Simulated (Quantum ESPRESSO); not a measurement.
## BP: pressure against volume, fitted and tested on a withheld row

System: BP, 1 B and 1 P in the cell, space group F-43m. From the study “BP (F-43m): the optical phonon under strain”.

Method: DFT LDA, scalar-relativistic, plane waves, PseudoDojo norm-conserving pseudopotentials (Quantum ESPRESSO 7.5). Settings shared by all rows: cutoff 84 Ry, 12×12×12 k-mesh, fixed occupations, SCF threshold 1.00e-12 Ry.

Each row is one run; the cell is scaled evenly and the fractional positions agree within 0.0002.

Results; the value marked ? is withheld (times on 4 MPI ranks of Intel Xeon Platinum 8375C at 2.90GHz (Ice Lake), shared host):

| volume (Å³/atom) | pressure (GPa) | time |
| --- | --- | --- |
| 10.615 | 12.12 | 5 s |
| 10.954 | ? | 4.6 s |
| 11.293 | -0.01 | 4.6 s |
| 11.632 | -4.90 | 4.7 s |
| 11.971 | -9.14 | 4.5 s |

Q: Choose a law, fit it, and give the withheld pressure (volume = 10.954 Å³/atom).

**Law.** The bulk modulus is B = −dP/d ln V, and it changes with volume, so the pressure is fitted as a parabola in u = ln(V/11.293). In symbols, P = c0 + c1 u + c2 u², with pressure in GPa.

**Fit.** Least squares on 4 rows gives c0 = -0.0016386, c1 = -175.622 and c2 = 325.217.

```csv
volume (Å³/atom),u,computed,fit,computed − fit
10.615,-0.061915,12.12,12.119,0.001
11.293,0,-0.01,-0.002,-0.008
11.632,0.029577,-4.90,-4.911,0.011
11.971,0.058304,-9.14,-9.136,-0.004
```

At V = 11.293, where u = 0, the slope gives B = −dP/d ln V = 176 GPa. The fit crosses zero pressure at u = -9.3e-6, V = 11.29 Å³/atom.

**Prediction.** At volume = 10.954 Å³/atom, u = -0.030478, so the law predicts 5.653 GPa. The computed value is 5.62 GPa, 0.033 below the prediction (0.6 % of it). The row lies between fitted rows, so this is an interpolation.

[Host names and launcher messages were left out of these logs when they were recorded.]

[Logs are printed without paths, hosts, clocks, repeated set-up lines and the standing remarks that a program may print on its own settings, such as how far it seeks lower states.]

[Hosts, paths, dates, database ids (printed as entryN), source tags and the programs' standing remarks are cut or masked in the printed files.]
